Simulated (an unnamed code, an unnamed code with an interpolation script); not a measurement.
# Settings in Wannier-interpolated G0W0: LiTaO3 (R3c), part 2 of 2

How do the Wannier model and the GW settings move the interpolated bands of LiTaO3 (R3c)?

unnamed code; maximally localised Wannier functions, LDA, plane waves, PAW; PAW set soft_1. Known limits of the many-body steps: not at the basis limit; no spin-orbit coupling; coarse k mesh.

So far. Step 3 (Wannier model on 4×4×4): Near the gap the model misses directly solved bands by 1.7 meV r.m.s. and by 9 meV at most in the window tested. This tests the starting bands, not the corrections carried with them. Step 5 (G0W0: 4×4×4 mesh, 440 empty bands, screening to 150 eV …): The G0W0 gap on the mesh is 5.540 eV.

**6. G0W0: 2×2×2 mesh, 440 empty bands, screening to 150 eV, PAW set soft_1 files**

Level of this step: G0W0 on LDA, plane waves, PAW; PAW set soft_1 (unnamed code).

The input, input.yaml:

```yaml
crystal:
  lattice:
    - [2.577, 1.4878316437, 4.5943333333]
    - [-2.577, 1.4878316437, 4.5943333333]
    - [0.0, -2.9756632874, 4.5943333333]
  atoms:
    - { symbol: Li, position: [0.2808, 0.2808, 0.2808] }
    - { symbol: Li, position: [0.7808, 0.7808, 0.7808] }
    - { symbol: Ta, position: [0.0009, 0.0009, 0.0009] }
    - { symbol: Ta, position: [0.5009, 0.5009, 0.5009] }
    - { symbol: O, position: [0.11927, 0.3637, 0.72643] }
    - { symbol: O, position: [0.72643, 0.11927, 0.3637] }
    - { symbol: O, position: [0.3637, 0.72643, 0.11927] }
    - { symbol: O, position: [0.22643, 0.8637, 0.61927] }
    - { symbol: O, position: [0.8637, 0.61927, 0.22643] }
    - { symbol: O, position: [0.61927, 0.22643, 0.8637] }
kpoints:
  mp_grid: { grid: [2, 2, 2] }
hamiltonian:
  xc: lda
  pseudopotentials: { kind: paw, paw: { folder: soft_1 }, xc_functional: pbe }
scf:
  occupations: { method: fixed }
gw:
  n_empty_bands: 440
  ecut_chi: 150.0
  qp_bands: [v18, c7]
  screening: { model: contour_deformation }
```

On the command line:

```sh
> dft run input.yaml --threads 3 --pin off --max-ram 92160MiB --backend cuda --events-out ev --progress --plain --runs-dir out --devices 1 --max-vram 13GiB
```

Numbers of over 12 decimals in the logs are rounded to 6 here.

What it wrote:

```text
GPUs: using 1 of 1 available (devices: 1).
[...]
concurrent solve slots: 2 of 3 are kept, ahead of what memory takes: no pass of the eigensolver takes more rounds on 2
[...]
GPU FFT provider: cuFFT
GPU libraries: cuBLAS 13.8.2, cuFFT 12.4.0, cuSOLVER 12.3.4
Crystal: 10 atoms, lattice volume = 105.692 Å³
Basis set: ecut = 420 eV, 2079 PW (Γ)
[...]
0    24      4.9046   -25.2176     4.8486   -19.6674  0.7316     4.1915     4.2031  root
[...]
3    38     12.6918   -14.9755    -5.1334   -21.3845  0.7671    13.9959    13.9673  root
     3    39     12.6918   -14.9755    -5.1334   -21.3845  0.7671    13.9959    13.9673  root
     3    40     12.6918   -14.9755    -5.1334   -21.3845  0.7671    13.9959    13.9673  root
     3    41     16.0992    -7.9204    -4.8069   -13.6952  0.7914    17.0796    17.0671  root
[key lines of the parts left out:]
SCF converged after 8 iterations
Free energy (F): -23114.264087 eV
Fermi energy:    7.229247 eV
```

Elapsed: 18 s, on 1 × NVIDIA H100 80GB HBM3 (shared by 6 runs) with 3 threads of AMD EPYC 7R13 (Zen 3), shared host; peak memory 1.2 GiB; 25 s of CPU time.

The G0W0 gap on the mesh is 5.503 eV.

**7. G0W0: 4×4×4 mesh, 204 empty bands, screening to 90 eV, PAW set soft_1 files**

input.yaml: that of step 6 with these lines changed.

```diff
@@ -17,3 +17,3 @@
 kpoints:
-  mp_grid: { grid: [2, 2, 2] }
+  mp_grid: { grid: [4, 4, 4] }
 hamiltonian:
@@ -24,4 +24,4 @@
 gw:
-  n_empty_bands: 440
-  ecut_chi: 150.0
+  n_empty_bands: 204
+  ecut_chi: 90
   qp_bands: [v18, c7]
```

What it wrote:

```text
GPUs: using 1 of 1 available (devices: 1).
[...]
GPU FFT provider: cuFFT
GPU libraries: cuBLAS 13.8.2, cuFFT 12.4.0, cuSOLVER 12.3.4
Crystal: 10 atoms, lattice volume = 105.692 Å³
Basis set: ecut = 420 eV, 2079 PW (Γ)
Bands: 44, of which v1, the nominal top of the filled ones, is band 34 counted from 1 (33 counted from 0)
Symmetry: 6 space group operations
[...]
k-points: 13 of 64 (time reversal used)
[...]
0    24      4.8953   -25.1465     4.9667   -19.6708  0.7373     4.3807     4.3863  root
[...]
12    38     12.6989   -15.0091    -4.8420   -21.3790  0.7718    14.2689    14.2268  root
    12    39     12.6989   -15.0091    -4.8420   -21.3790  0.7718    14.2689    14.2268  root
    12    40     12.6989   -15.0091    -4.8420   -21.3790  0.7718    14.2689    14.2268  root
    12    41     16.0918    -7.9574    -4.5998   -13.6939  0.7949    17.2385    17.2284  root
[key lines of the parts left out:]
SCF converged after 8 iterations
Free energy (F): -23114.359930 eV
Fermi energy:    7.212478 eV
```

It took 47 s on 1 × NVIDIA H100 80GB HBM3 (shared by 6 runs) with 3 threads; peak memory 1.3 GiB.

The G0W0 gap on the mesh is 5.501 eV.

**8. G0W0: 4×4×4 mesh, 440 empty bands, screening to 150 eV, plasmon pole, PAW set soft_1 files**

input.yaml: that of step 7 with these lines changed.

```diff
@@ -24,5 +24,5 @@
 gw:
-  n_empty_bands: 204
-  ecut_chi: 90
+  n_empty_bands: 440
+  ecut_chi: 150.0
   qp_bands: [v18, c7]
-  screening: { model: contour_deformation }
+  screening: { model: godby_needs }
```

What it wrote:

```text
GPUs: using 1 of 1 available (devices: 1).
[...]
GPU FFT provider: cuFFT
GPU libraries: cuBLAS 13.8.2, cuFFT 12.4.0, cuSOLVER 12.3.4
Crystal: 10 atoms, lattice volume = 105.692 Å³
Basis set: ecut = 420 eV, 2079 PW (Γ)
Bands: 44, of which v1, the nominal top of the filled ones, is band 34 counted from 1 (33 counted from 0)
Symmetry: 6 space group operations
[...]
k-points: 13 of 64 (time reversal used)
[...]
0    24      4.8953   -25.1465     4.7465   -19.6708  0.7844     4.1627     4.1661  root
[...]
12    38     12.6989   -15.0091    -4.9191   -21.3790  0.8095    14.1598    14.1496  root
    12    39     12.6989   -15.0091    -4.9191   -21.3790  0.8095    14.1598    14.1496  root
    12    40     12.6989   -15.0091    -4.9191   -21.3790  0.8095    14.1598    14.1496  root
    12    41     16.0918    -7.9574    -4.6489   -13.6939  0.8297    17.1866    17.1794  root
[key lines of the parts left out:]
SCF converged after 8 iterations
Free energy (F): -23114.359930 eV
Fermi energy:    7.212478 eV
```

Elapsed: 2.7 min, on 1 × NVIDIA H100 80GB HBM3 (shared by 6 runs) with 3 threads; peak memory 3.4 GiB.

The G0W0 gap on the mesh is 5.536 eV.

**9. Interpolated results**

Times are wall times on 1 × NVIDIA H100 80GB HBM3 (shared by 6 runs) with 3 threads of AMD EPYC 7R13 (Zen 3), shared host, good to a factor of about two.

```csv
GW mesh,empty bands,cutoff (eV),frequency,gap on mesh (eV),gap over zone (eV),direct gap (eV),valence width (eV),GW time
4×4×4,440,150,contour deformation,5.540,5.504,5.540,5.003,3.4 min
2×2×2,440,150,contour deformation,5.503,5.481,5.531,5.017,18 s
4×4×4,204,90,contour deformation,5.501,5.465,5.501,5.046,47 s
4×4×4,440,150,plasmon pole,5.536,5.501,5.536,5.234,2.7 min
```

**10. Outcome**

```
4×4×4 mesh, 440 empty bands, screening to 150 eV, PAW set soft_1 files               : 5.50 eV
2×2×2 mesh, 440 empty bands, screening to 150 eV, PAW set soft_1 files               : 5.48 eV
4×4×4 mesh, 204 empty bands, screening to 90 eV, PAW set soft_1 files                : 5.46 eV
4×4×4 mesh, 440 empty bands, screening to 150 eV, plasmon pole, PAW set soft_1 files : 5.50 eV
```

In words: The largest change, −0.04 eV in the gap over the zone, comes with 4×4×4 mesh, 204 empty bands, screening to 90 eV, PAW set soft_1 files. The first run is a reference, not a converged one, and where a row moves several settings no single cause can be named. Rows on another GW mesh add that mesh's corrections to the bands of the one model. Coarser Wannier mesh (4×4×4): the miss near the gap goes from under 1 (the model on 8×8×8) to 2 meV and the total spread from 42.2 to 38.5 Å². With 2×2×2 mesh, 440 empty bands, screening to 150 eV, PAW set soft_1 files the gap over the zone moves by −0.02 eV and that on the mesh by −0.04 eV. With 4×4×4 mesh, 204 empty bands, screening to 90 eV, PAW set soft_1 files the gap over the zone moves by −0.04 eV and that on the mesh by −0.04 eV. With 4×4×4 mesh, 440 empty bands, screening to 150 eV, plasmon pole, PAW set soft_1 files the gap over the zone moves by −0.003 eV and that on the mesh by −0.004 eV. Gaps over the zone and on the mesh differ where an edge lies off the mesh, or where a GW run starts from another density: the starting gap over the zone is 3.780 eV, on the GW meshes it is 3.807 eV and 3.778 eV. The many-body steps are scalar-relativistic: spin-orbit coupling is not in them.

[Paths, hosts, dates, memory and timing lines, banners, echoed tables and standing remarks are left out of the program output.]

[Logs are printed without paths, hosts, clocks, repeated set-up lines and the standing remarks that a program may print on its own settings, such as how far it seeks lower states.]

[Runs of the session that timed out or met a known fault of the program may be left out.]

[Hosts, paths, dates, database ids (printed as entryN), source tags and the programs' standing remarks are cut or masked in the printed files.]
